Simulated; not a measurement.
# Cu_Zr in ZrO2 (P2_1/c), charge −2

Wanted: the geometry of Cu_Zr at charge −2 in ZrO2 (P2_1/c), and the states that it brings. We take a cell of 96 host atoms with 1 Zr taken out and 1 Cu put in.

Main program and level: unnamed code; plane-wave PAW DFT, r2SCAN; relaxation and single points of a defect supercell at fixed charge in a uniform background.

**1. The structure**

The cell holds 96 atoms: 31 Zr, 64 O and 1 Cu. Cell: a = 10.304 Å, b = 10.454 Å, c = 10.658 Å, α = 90.0°, β = 99.4°, γ = 90.0°. It derives from ZrO2 (space group P2_1/c). Nearest the centre at fractional (0.638, 0.521, 0.605): Cu88 at 0.00 Å, O90 at 2.05 Å, O24 at 2.07 Å, O68 at 2.15 Å, O77 at 2.16 Å, O91 at 2.17 Å, O93 at 2.26 Å, O58 at 2.27 Å. The cell carries charge −2.

The host's dielectric constants go in as inputs: principal values (4.99, 5.46, 5.48) for the electrons alone, principal values (17.55, 22.75, 24.92) with the ions, computed on the host (DFPT, PBEsol, on the r2SCAN cell), and a cell off the functional's own equilibrium shifts the ionic part.

The cell's shortest repeat is 10.3 Å.

Spin is on, and the cell's moment is fixed at 1 μB.

**2. Relaxation, r2SCAN**

Each atom starts 0.05 Å or so off its site in a random direction. Forces are taken at one point at (¼, ¼, ¼). The cell holds 2 electrons more than the neutral one, with a uniform background that keeps it neutral on the whole. The electron count is odd, so at least one spin is unpaired; this run locks the moment at 1 μB.

The input, qm2_M1.relax/input.yaml:

```yaml
crystal:
  lattice:
    - [10.30448712, 0.0, 0.00352834]
    - [0.0, 10.45403705, 0.0]
    - [-1.74354127, 0.0, 10.51483505]
  atoms:
    - { symbol: Zr, position: [0.36192815, 0.47894413, 0.39512011] }
    - { symbol: Zr, position: [0.36192815, 0.27105587, 0.14512011] }
[... 7 atom lines left out ...]
    - { symbol: O, position: [0.22480158, 0.37131398, 0.48895345] }
    - { symbol: O, position: [0.4653976, 0.33315554, 0.32798761] }
[... 1 atom line left out ...]
    - { symbol: Zr, position: [0.36192815, 0.47894413, 0.89512011] }
    - { symbol: Zr, position: [0.36192815, 0.27105587, 0.64512011] }
[... 8 atom lines left out ...]
    - { symbol: O, position: [0.4653976, 0.33315554, 0.82798761] }
    - { symbol: O, position: [0.4653976, 0.41684446, 0.57798761] }
[... 4 atom lines left out ...]
    - { symbol: O, position: [0.0346024, 0.58315554, 0.42201239] }
[... 3 atom lines left out ...]
    - { symbol: O, position: [0.27519842, 0.62131398, 0.26104655] }
[... 1 atom line left out ...]
    - { symbol: O, position: [0.4653976, 0.83315554, 0.32798761] }
[... 2 atom lines left out ...]
    - { symbol: Zr, position: [0.36192815, 0.77105587, 0.64512011] }
[... 2 atom lines left out ...]
    - { symbol: O, position: [0.0346024, 0.58315554, 0.92201239] }
    - { symbol: O, position: [0.0346024, 0.66684446, 0.67201239] }
    - { symbol: O, position: [0.27519842, 0.62868602, 0.51104655] }
[... 1 atom line left out ...]
    - { symbol: O, position: [0.27519842, 0.62131398, 0.76104655] }
[... 1 atom line left out ...]
    - { symbol: O, position: [0.4653976, 0.83315554, 0.82798761] }
    - { symbol: O, position: [0.4653976, 0.91684446, 0.57798761] }
    - { symbol: Zr, position: [0.86192815, 0.47894413, 0.39512011] }
[... 1 atom line left out ...]
    - { symbol: Zr, position: [0.63807185, 0.22894413, 0.35487989] }
[... 4 atom lines left out ...]
    - { symbol: O, position: [0.72480158, 0.37868602, 0.23895345] }
[... 1 atom line left out ...]
    - { symbol: O, position: [0.72480158, 0.37131398, 0.48895345] }
[... 2 atom lines left out ...]
    - { symbol: Zr, position: [0.86192815, 0.47894413, 0.89512011] }
    - { symbol: Zr, position: [0.86192815, 0.27105587, 0.64512011] }
    - { symbol: Zr, position: [0.63807185, 0.22894413, 0.85487989] }
[... 2 atom lines left out ...]
    - { symbol: O, position: [0.5346024, 0.16684446, 0.67201239] }
    - { symbol: O, position: [0.77519842, 0.12868602, 0.51104655] }
    - { symbol: O, position: [0.72480158, 0.37868602, 0.73895345] }
    - { symbol: O, position: [0.77519842, 0.12131398, 0.76104655] }
    - { symbol: O, position: [0.72480158, 0.37131398, 0.98895345] }
    - { symbol: O, position: [0.9653976, 0.33315554, 0.82798761] }
    - { symbol: O, position: [0.9653976, 0.41684446, 0.57798761] }
[... 2 atom lines left out ...]
    - { symbol: Zr, position: [0.63807185, 0.72894413, 0.35487989] }
[... 1 atom line left out ...]
    - { symbol: O, position: [0.5346024, 0.58315554, 0.42201239] }
    - { symbol: O, position: [0.5346024, 0.66684446, 0.17201239] }
    - { symbol: O, position: [0.77519842, 0.62868602, 0.01104655] }
[... 1 atom line left out ...]
    - { symbol: O, position: [0.77519842, 0.62131398, 0.26104655] }
    - { symbol: O, position: [0.72480158, 0.87131398, 0.48895345] }
[... 3 atom lines left out ...]
    - { symbol: Zr, position: [0.86192815, 0.77105587, 0.64512011] }
    - { symbol: Zr, position: [0.63807185, 0.72894413, 0.85487989] }
    - { symbol: Cu, position: [0.63807185, 0.52105587, 0.60487989], spin: 1.0 }
    - { symbol: O, position: [0.5346024, 0.58315554, 0.92201239] }
    - { symbol: O, position: [0.5346024, 0.66684446, 0.67201239] }
    - { symbol: O, position: [0.77519842, 0.62868602, 0.51104655] }
    - { symbol: O, position: [0.72480158, 0.87868602, 0.73895345] }
    - { symbol: O, position: [0.77519842, 0.62131398, 0.76104655] }
[... 2 atom lines left out ...]
    - { symbol: O, position: [0.9653976, 0.91684446, 0.57798761] }
  host:
    repeats: [2, 2, 2]
    atoms:
      - { symbol: Zr, position: [0.7238563, 0.95788826, 0.79024022] }
      - { symbol: Zr, position: [0.7238563, 0.54211174, 0.29024022] }
      # ... 10 more atoms of the perfect host
total_charge: -2
basis:
  ecutwfc: 500
  xc_grid: 2
hamiltonian:
  xc: r2scan
  pseudopotentials: { kind: paw, paw: { folder: soft_1 } }
kpoints:
  mp_grid: { grid: [1, 1, 1], shift: [0.25, 0.25, 0.25] }
magnetization:
  spin_polarized: true
  initial_magnetization: 1
  spin_locking: { lock_magnetization: hard }
scf:
  occupations: { method: fixed }
  max_iter: 60
output:
  forces: true
  charged_corrections:
    epsilon: [[5.41, 0.0, 0.17], [0.0, 5.46, 0.0], [0.17, 0.0, 5.06]]
    static_epsilon: [[24.57, 0.0, 1.56], [0.0, 22.75, 0.0], [1.56, 0.0, 17.9]]
    defect_position: [0.638072, 0.521056, 0.60488]
relax:
  f_tol: 0.02
  max_steps: 80
  random_displacement: { amplitude: 0.05, seed: 8532 }
checkpoint:
  write: "../qm2_M1.relax.run"
  compress: false
  write_wavefunctions: true
  write_every: 100000
```

Command:

```sh
dft run input.yaml --threads 5 --pin off --max-ram 37683MiB --backend cuda --events-out ev --progress --plain --runs-dir out
```

Numbers of over 12 decimals in the logs are rounded to 6 here.

The log of the run:

```text
[... repeated set-up lines and file paths are left out, and long positions are rounded to six places ...]
Warning: This run holds its total moment fixed (magnetization.spin_locking.lock_magnetization: hard) and mixes its density by anderson or broyden (scf.mixing.algorithm, typed or taken by auto). [...]
Engine: dft, x86_64-unknown-linux-gnu
Pseudopotentials: kind: paw
Pseudopotential: Zr, paw, valence charge 12, recommended cutoff 500 eV (meta_gga), soft_1/Zr.paw
Pseudopotential: O, paw, valence charge 6, recommended cutoff 500 eV (meta_gga), soft_1/O.paw
Pseudopotential: Cu, paw, valence charge 19, recommended cutoff 500 eV (meta_gga), soft_1/Cu.paw
Functional definition: r2SCAN
  parameter k0 = 0.174
  parameter k1 = 0.065
  parameter a1 = 4.9479
  exchange = r2scan_x(k0 = k0, k1 = k1, a1 = a1)
  correlation = r2scan_c
device memory: the entry about to start is reckoned to put 9.9 GiB on a device that reports 54.2 GiB free
GPU FFT provider: cuFFT
GPU libraries: cuBLAS 13.8.2, cuFFT 12.4.0, cuSOLVER 12.3.4
Crystal: 96 atoms, lattice volume = 1132.759 Å³
Basis set: ecut = 500 eV, 28759 PW (Γ), exchange–correlation on 160×160×160 points (8 copies of the dense FFT grid, shifted against one another)
Bands: 485, of which v1, the nominal top of the filled ones, is band 389 counted from 1 (388 counted from 0)
Symmetry: 1 space group operations
k-points: 1
Non-local potential: Zr, projectors of the file, l = 0: 3, l = 1: 2, l = 2: 2, l = 3: 1
Non-local potential: O, projectors of the file, l = 0: 2, l = 1: 2, l = 2: 1
Non-local potential: Cu, projectors of the file, l = 0: 3, l = 1: 2, l = 2: 3, l = 3: 1
PAW form: soft (Blöchl's): semilocal exchange-correlation on the pseudo side does not see the compensation charge
PAW frozen core: Zr, regenerated for the run's functional (the file was generated under x = pbe(κ = 0.804, μ = 0.219515), c = pbe(β = 0.066725))
PAW frozen core: O, regenerated for the run's functional (the file was generated under x = pbe(κ = 0.804, μ = 0.219515), c = pbe(β = 0.066725))
PAW frozen core: Cu, regenerated for the run's functional (the file was generated under x = pbe(κ = 0.804, μ = 0.219515), c = pbe(β = 0.066725))
PAW one-centre angular grid: Zr, 590 points (default); XC on 160 Gauss nodes
PAW one-centre angular grid: O, 302 points (default); XC on 160 Gauss nodes
PAW one-centre angular grid: Cu, 590 points (default); XC on 160 Gauss nodes
Initial density: superposition of atomic densities (chi_scale 0.1, normalization cell, long waves kept (reshape's long-wave potential 0.20 eV rms))
Starting moments: Σ|m| = 1 μB on 1 of 96 sites
Initial wavefunctions: pseudopotential atomic-orbital guess
GPU buffer pool allocated for 512000 grid points (all kernels)
GPU transforms: local potential: pruned to the plane-wave sphere, on 75×80×80; band sums: pruned to the plane-wave sphere, on 80×80×80
Functional: x = r2scan, c = r2scan; τ floored in thin density (d = 2e-4 eV/Å³)
SCF iter   1: F=—  HF=-173218.233474 eV  |F-HF|=—  |Δ(HF+E_count)|=         —  Δρ=3.15e-2 (↑3.04e-2 ↓3.15e-2)  dr2=4.24e1  dr2_τ=2.05e0  dr2_m=2.37e-1  M=1.000 μB ∫|m|=1.109 μB  β_m=1.20  ethr=3.10e-3  ⟨swp⟩=5.0  Hψ=2690  notcnv=0  defer=186
preconditioner: auto → Resta (q_TF=auto, 2.562 Å⁻¹)  ε∞=5.3  [insulator: Δε(μ)=0.137 eV  Ē_g=12.133 eV  n_scr=316 (ndim 8)  ℏωp=25.2 eV  f_vac=0.000  ε∞_Penn≈5.3]
spin=Collinear: Resta preconditioning applied to the charge; magnetization (m = ρ↑ − ρ↓) channel mixes plain (no charge-response kernel on spin).
SCF iter   2: F=—  HF=-173219.813983 eV  |F-HF|=—  |Δ(HF+E_count)|=    1.58e0  Δρ=2.18e-2 (↑2.18e-2 ↓2.14e-2)  dr2=1.88e1  dr2_τ=2.52e-1  dr2_m=2.43e-2  M=1.000 μB ∫|m|=1.116 μB  β_m=1.20  ethr=3.10e-3  ⟨swp⟩=2.0  Hψ=1822  notcnv=0  defer=186  κ⁻¹=1.0e0(r=1)
SCF iter   3: F=—  HF=-173223.150392 eV  |F-HF|=—  |Δ(HF+E_count)|=    3.34e0  Δρ=1.34e-2 (↑1.30e-2 ↓1.34e-2)  dr2=6.05e0  dr2_τ=8.97e-2  dr2_m=2.10e-2  M=1.000 μB ∫|m|=1.123 μB  β_m=1.20  ethr=2.42e-3  ⟨swp⟩=2.0  Hψ=1820  notcnv=0  defer=188  κ⁻¹=1.6e-1(r=2)
SCF iter   4: F=—  HF=-173223.921150 eV  |F-HF|=—  |Δ(HF+E_count)|=   7.71e-1  Δρ=6.17e-3 (↑6.17e-3 ↓6.13e-3)  dr2=1.33e0  dr2_τ=2.02e-2  dr2_m=8.76e-3  M=1.000 μB ∫|m|=1.112 μB  β_m=1.20  ethr=7.78e-4  ⟨swp⟩=3.0  Hψ=1570  notcnv=0  defer=189  κ⁻¹=3.8e-2(r=3)
SCF iter   5: F=—  HF=-173223.884575 eV  |F-HF|=—  |Δ(HF+E_count)|=   3.66e-2  Δρ=2.20e-3 (↑2.20e-3 ↓2.00e-3)  dr2=1.62e-1  dr2_τ=2.53e-3  dr2_m=1.33e-3  M=1.000 μB ∫|m|=1.101 μB  β_m=1.20  ethr=1.71e-4  ⟨swp⟩=2.0  Hψ=1819  notcnv=0  defer=189  κ⁻¹=7.5e-3(r=4)
SCF iter   6: F=—  HF=-173223.928015 eV  |F-HF|=—  |Δ(HF+E_count)|=   4.34e-2  Δρ=1.57e-3 (↑1.54e-3 ↓1.57e-3)  dr2=8.14e-2  dr2_τ=1.28e-3  dr2_m=5.90e-5  M=1.000 μB ∫|m|=1.107 μB  β_m=1.20  ethr=2.08e-5  ⟨swp⟩=2.0  Hψ=1570  notcnv=0  defer=189  κ⁻¹=8.4e-4(r=5)
SCF iter   7: F=—  HF=-173223.967500 eV  |F-HF|=—  |Δ(HF+E_count)|=   3.95e-2  Δρ=4.63e-4 (↑4.28e-4 ↓4.63e-4)  dr2=7.43e-3  dr2_τ=1.18e-4  dr2_m=1.58e-4  M=1.000 μB ∫|m|=1.111 μB  β_m=1.20  ethr=1.05e-5  ⟨swp⟩=2.5  Hψ=1571  notcnv=0  defer=189  κ⁻¹=1.3e-4(r=6)
SCF iter   8: F=—  HF=-173223.965548 eV  |F-HF|=—  |Δ(HF+E_count)|=   1.95e-3  Δρ=2.70e-4 (↑2.67e-4 ↓2.70e-4)  dr2=2.05e-3  dr2_τ=4.41e-5  dr2_m=1.96e-5  M=1.000 μB ∫|m|=1.110 μB  β_m=1.20  ethr=9.57e-7  ⟨swp⟩=2.0  Hψ=1748  notcnv=0  defer=189  κ⁻¹=5.6e-5(r=7)
SCF iter   9: F=—  HF=-173223.967118 eV  |F-HF|=—  |Δ(HF+E_count)|=   1.57e-3  Δρ=2.32e-4 (↑1.67e-4 ↓2.32e-4)  dr2=7.91e-4  dr2_τ=1.43e-5  dr2_m=2.83e-5  M=1.000 μB ∫|m|=1.110 μB  β_m=1.20  ethr=2.64e-7  ⟨swp⟩=2.0  Hψ=1567  notcnv=0  defer=189  κ⁻¹=2.5e-5(r=8)
SCF iter  10: F=—  HF=-173223.967908 eV  |F-HF|=—  |Δ(HF+E_count)|=   7.90e-4  Δρ=1.62e-4 (↑1.21e-4 ↓1.62e-4)  dr2=5.00e-4  dr2_τ=4.23e-6  dr2_m=6.59e-6  M=1.000 μB ∫|m|=1.109 μB  β_m=1.20  ethr=1.02e-7  ⟨swp⟩=2.0  Hψ=1567  notcnv=0  defer=189  κ⁻¹=4.2e-6(r=8)
SCF iter  11: F=—  HF=-173223.968133 eV  |F-HF|=—  |Δ(HF+E_count)|=   2.25e-4  Δρ=4.90e-5 (↑3.83e-5 ↓4.90e-5)  dr2=7.76e-5  dr2_τ=4.89e-7  dr2_m=8.01e-7  M=1.000 μB ∫|m|=1.109 μB  β_m=1.20  ethr=6.44e-8  ⟨swp⟩=2.0  Hψ=1567  notcnv=0  defer=189  κ⁻¹=2.0e-6(r=8)
SCF iter  12: F=-173223.968110 eV  HF=-173223.968100 eV  |F-HF|=1.00e-5  |Δ(HF+E_count)|=   3.31e-5  Δρ=1.82e-5 (↑1.58e-5 ↓1.82e-5)  dr2=8.63e-6  dr2_τ=1.06e-7  dr2_m=9.45e-8  M=1.000 μB ∫|m|=1.109 μB  ethr=1.29e-9  ⟨swp⟩=2.0  Hψ=3321  notcnv=0
SCF 1 converged in 12 iterations: F = -173223.968110 eV  dr2 = 8.63e-6
[...]
relax step   4: F+E_penalty+E_count = -173227.06884484 eV  Δ(F+E_penalty+E_count) = -6.297e-2 eV  max|allowed force component| = 7.801e-1 eV/Å  Δτ_max = 0.1414 Å  (8 SCF iters, dr2 threshold 5.98e-5 eV, accepted)
relax step   5: F+E_penalty+E_count = -173227.16948111 eV  Δ(F+E_penalty+E_count) = -1.006e-1 eV  max|allowed force component| = 1.142e-1 eV/Å  Δτ_max = 0.0920 Å  (6 SCF iters, dr2 threshold 1.00e-4 eV, accepted)
relax step   6: F+E_penalty+E_count = -173227.17611064 eV  Δ(F+E_penalty+E_count) = -6.630e-3 eV  max|allowed force component| = 6.722e-2 eV/Å  Δτ_max = 0.0105 Å  (7 SCF iters, dr2 threshold 8.15e-7 eV, accepted)
relax step   7: F+E_penalty+E_count = -173227.17912398 eV  Δ(F+E_penalty+E_count) = -3.013e-3 eV  max|allowed force component| = 5.186e-2 eV/Å  Δτ_max = 0.0164 Å  (9 SCF iters, accepted)
relax step   8: F+E_penalty+E_count = -173227.17955367 eV  Δ(F+E_penalty+E_count) = -4.297e-4 eV  max|allowed force component| = 1.198e-2 eV/Å  Δτ_max = 0.0082 Å  (7 SCF iters, dr2 threshold 9.32e-7 eV, accepted)
iter 1 solved again at ethr=1.20e-11 eV; its pass at ethr=3.10e-3 eV (dr2=9.29e-8 eV) is discarded
SCF iter   1: F=—  HF=-173227.179554 eV  |F-HF|=—  |Δ(HF+E_count)|=         —  Δρ=2.41e-6 (↑2.26e-6 ↓2.41e-6)  dr2=9.25e-8  dr2_τ=2.02e-9  dr2_m=2.31e-9  M=1.000 μB ∫|m|=1.109 μB  β_m=1.20  ethr=1.20e-11  ⟨swp⟩=2.0  Hψ=3135  notcnv=0  defer=184
SCF iter   2: F=-173227.179554 eV  HF=-173227.179554 eV  |F-HF|=6.32e-8  |Δ(HF+E_count)|=   5.48e-8  Δρ=1.71e-6 (↑1.69e-6 ↓1.71e-6)  dr2=5.41e-8  dr2_τ=9.57e-10  dr2_m=1.53e-10  M=1.000 μB ∫|m|=1.109 μB  ethr=1.19e-11  ⟨swp⟩=3.0  Hψ=2532  notcnv=0
SCF 9 converged in 2 iterations: F = -173227.179554 eV  dr2 = 5.41e-8
relax step   9: F+E_penalty+E_count = -173227.17955368 eV  Δ(F+E_penalty+E_count) = -1.557e-8 eV  max|allowed force component| = 1.196e-2 eV/Å  Δτ_max = 0.0000 Å  (2 SCF iters, accepted)
NSCF: frozen V_eff on 1 k-points
the band table was solved once a step of the walk had ended and its energy, with any forces and stress, was formed, with the checks that follow a solve (4805 applications of the Hamiltonian). They found nothing against the state; [...]
iter 1 solved again at ethr=7.01e-12 eV; its pass at ethr=3.10e-3 eV (dr2=5.45e-8 eV) is discarded
SCF iter   1: F=—  HF=-173227.179554 eV  |F-HF|=—  |Δ(HF+E_count)|=         —  Δρ=1.71e-6 (↑1.69e-6 ↓1.71e-6)  dr2=5.41e-8  dr2_τ=9.57e-10  dr2_m=1.53e-10  M=1.000 μB ∫|m|=1.109 μB  β_m=1.20  ethr=7.01e-12  ⟨swp⟩=2.0  Hψ=3469  notcnv=0
SCF iter   2: F=-173227.179554 eV  HF=-173227.179554 eV  |F-HF|=3.92e-8  |Δ(HF+E_count)|=   2.99e-8  Δρ=1.30e-6 (↑1.26e-6 ↓1.30e-6)  dr2=3.31e-8  dr2_τ=5.61e-10  dr2_m=4.15e-11  M=1.000 μB ∫|m|=1.109 μB  ethr=6.97e-12  ⟨swp⟩=3.0  Hψ=2144  notcnv=0
SCF 10 converged in 2 iterations: F = -173227.179554 eV  dr2 = 3.31e-8
NSCF: frozen V_eff on 1 k-points
the band table was solved once a step of the walk had ended and its energy, with any forces and stress, was formed, with the checks that follow a solve (3562 applications of the Hamiltonian). They found nothing against the state; [...]
SCF converged after 2 iterations
Stability not checked: this state was not tested for a lower state beside it, because the mixer in use, unlike msr1, does not test its closes by its own steps (another_mixer; see scf.mixing.algorithm and scf.lower_state_search)
Magnetization: 1.0000 μB (389.0000 up, 388.0000 down)
Absolute magnetization: 1.1044 μB (∫|ρ↑−ρ↓|, with the PAW one-centre terms)
Spin contamination: 0.0019 ħ² per cell (⟨S²⟩ above its minimum at these occupations)
Per-site moments (μB) at R_I (Å): [(-0.00147066, 0.828024), (-2.5536446081630707e-5, 0.846053), (9.11212740837355e-5, 0.847693), [... 93 left out ...]
Free energy (F): -173227.179554 eV
Harris-Foulkes:  -173227.179554 eV  (|F-HF|=3.92e-8)
Internal energy: -173227.179554 eV  (E = F + TS)
E sigma→0 (E₀):  -173227.179554 eV
Fermi energy:    11.198024 (↑ 10.660635, ↓ 11.198024) eV
--- Per-component energies (eV) ---
  E_band       = -4073.659658
  E_kinetic    = 21008.745498
  E_local      = -45560.708913  (includes V_loc(G=0)·N_el)
  E_nonlocal   = 6430.387161
  E_hartree    = 16435.091930
  E_xc         = -9315.325953
  E_vxc        = -13025.152010  (∫ρ·V_xc dr)
  E_paw        = -104769.225114  (= ΣΔE_a)
  E_vpaw       = -6593.659981  (= ΣTr[D̂ρ^β])
  E_aug_tail   = 0.017456  (compensation charges beyond the density's cutoff)
  E_vtau       = 796.528174  (kinetic-family band-sum trace: ∫τ·v_τ [+ j·A + Jᵃ·Aᵃ] dr)
  E_ewald      = -57448.709284
  E_core_change = -7.452335  (= ΣΔE_core)
  E_smearing   = -0.000000  (= −TS)
  E_closure    = 0.000000  (closes the sum)
  E_deformation_potential = -39.815685  (in the stress; not in F)
  Σ components = -173227.179554   (vs F -173227.179554, Δ=0.00e0)
--- Forces (eV/Å), atoms counted from 1 ---
  atom   1  Zr     0.00433063     0.00809287     0.00408034
  atom   2  Zr     0.00120710    -0.00543067    -0.00306681
  [... 21 atoms left out ...]
  atom  24  O     -0.00499641    -0.00569264     0.00576627
  [... 33 atoms left out ...]
  atom  58  O      0.00202019    -0.00126342     0.00149931
  [... 9 atoms left out ...]
  atom  68  O      0.00434176     0.00110936     0.00306714
  [... 8 atoms left out ...]
  atom  77  O     -0.00734357     0.00381480    -0.00860045
  [... 9 atoms left out ...]
  atom  87  Zr    -0.00545980     0.00156239    -0.00902764
  atom  88  Cu    -0.00377011     0.01194966    -0.00559551
  [... 1 atom left out ...]
  atom  90  O      0.00919550    -0.00700204    -0.00374865
  atom  91  O     -0.00164632    -0.00438469    -0.00310658
  [... 1 atom left out ...]
  atom  93  O      0.00088452    -0.00090530     0.00131290
  [... 3 atoms left out ...]
  max |Σ_I F_I| component: 1.31e-3 eV/Å
--- Charged-cell corrections in eV (Makov–Payne, q = -2.000 e, ε = [[24.570, 0.000, 1.560], [0.000, 22.750, 0.000], [1.560, 0.000, 17.900]]) ---
  F (periodic)     = -173227.179554  (uncorrected; the corrections below are reported, never added to it)
  E_corr1          = +0.361692  (monopole, q²α_M/2ε̄L, of the cell on which ε is isotropic)
  F Makov-Payne    = -173226.817862  (F + E_corr1; no measured alignment; for a localised charge, not one spread in a band: unchecked)
  no potential alignment in this run, which stands beside a crystal: run the host's input off dft write-host-input, and read the two finished runs by dft place-levels (neither reads a slab, a wire or a sheet, whose cell leaves a vacuum)
--- Band table (eV) ---
  k-point 0 ↑: bands = ["-105.4032", "-62.2697", "-60.7979", "-60.5397", [... 477 left out ...] "17.3880", "17.4223", "17.4922", "17.5056"]
  k-point 0 ↓: bands = ["-104.0864", "-60.0438", "-59.9344", "-59.8662", [... 477 left out ...] "17.3895", "17.4441", "17.4956", "17.5077"]
--- Relaxed structure (9 steps of the walk, 9 accepted, 0 SCFs on fresh bases) ---
  F+E_penalty+E_count = -173227.17955368 eV   max|allowed force component| = 1.196e-2 eV/Å
  atoms:
    - { symbol: Zr, position: [0.362979, 0.478387, 0.395372] }
    - { symbol: Zr, position: [0.362241, 0.270908, 0.145695] }
    [... 21 atoms left out ...]
    - { symbol: O, position: [0.463208, 0.419342, 0.577550] }
    [... 33 atoms left out ...]
    - { symbol: O, position: [0.729451, 0.361690, 0.486721] }
    [... 9 atoms left out ...]
    - { symbol: O, position: [0.729895, 0.377390, 0.744997] }
    [... 8 atoms left out ...]
    - { symbol: O, position: [0.528586, 0.581868, 0.406806] }
    [... 9 atoms left out ...]
    - { symbol: Zr, position: [0.638402, 0.723952, 0.851502] }
    - { symbol: Cu, position: [0.622982, 0.515800, 0.583544] }
    [... 1 atom left out ...]
    - { symbol: O, position: [0.538657, 0.671751, 0.672237] }
    - { symbol: O, position: [0.769570, 0.622512, 0.515421] }
    [... 1 atom left out ...]
    - { symbol: O, position: [0.791117, 0.633322, 0.776922] }
    [... 3 atoms left out ...]
```

It took 23 s on 1 × NVIDIA H100 80GB HBM3 with 5 threads of AMD EPYC 7R13 (Zen 3), shared host; peak memory 3.2 GiB.

Relaxation path:

```csv
step,energy less that of the first step (eV),largest force component (eV/Å)
1,0.0000,3.2476
2,-2.0515,1.3703
3,-3.0378,0.5796
4,-3.1007,0.7801
5,-3.2014,0.1142
6,-3.2080,0.0672
7,-3.2110,0.0519
8,-3.2114,0.0120
9,-3.2114,0.0120
```

The atoms that moved most (Å, from the sites as typed, ahead of the random displacement, the mean shift of all atoms taken out):

```csv
atom,dx,dy,dz,length
Cu88,-0.119,-0.055,-0.229,0.264
O93,0.136,0.125,0.162,0.246
O77,-0.036,-0.014,-0.165,0.169
O58,0.051,-0.101,-0.028,0.117
O91,-0.066,-0.065,0.041,0.101
Zr86,-0.058,-0.076,0.012,0.097
Zr38,0.070,-0.038,0.011,0.080
O68,0.041,-0.014,0.059,0.073
```

The largest force component ends at 0.0120 eV/Å, within the tolerance of 0.02 eV/Å. The energy fell by 3.21 eV, counted from the randomly displaced start.

Neighbours of Cu88 at the end:

```csv
atom,distance (Å)
O24,1.923
O77,2.091
O91,2.100
O90,2.139
O58,2.288
O68,2.377
O93,2.756
Zr1,3.098
```

(Continued in part 2 of 2.)

[Logs are printed without paths, hosts, clocks, repeated set-up lines and the standing remarks that a program may print on its own settings, such as how far it seeks lower states.]

[Hosts, paths, dates, database ids (printed as entryN), source tags and the programs' standing remarks are cut or masked in the printed files.]

[A defect's name tells the site on which it was built; relaxed atoms can leave that site.]

[For some hosts the program warned that the k-mesh of the response run may be too coarse for force constants and the static dielectric constant; such warnings are not shown here.]
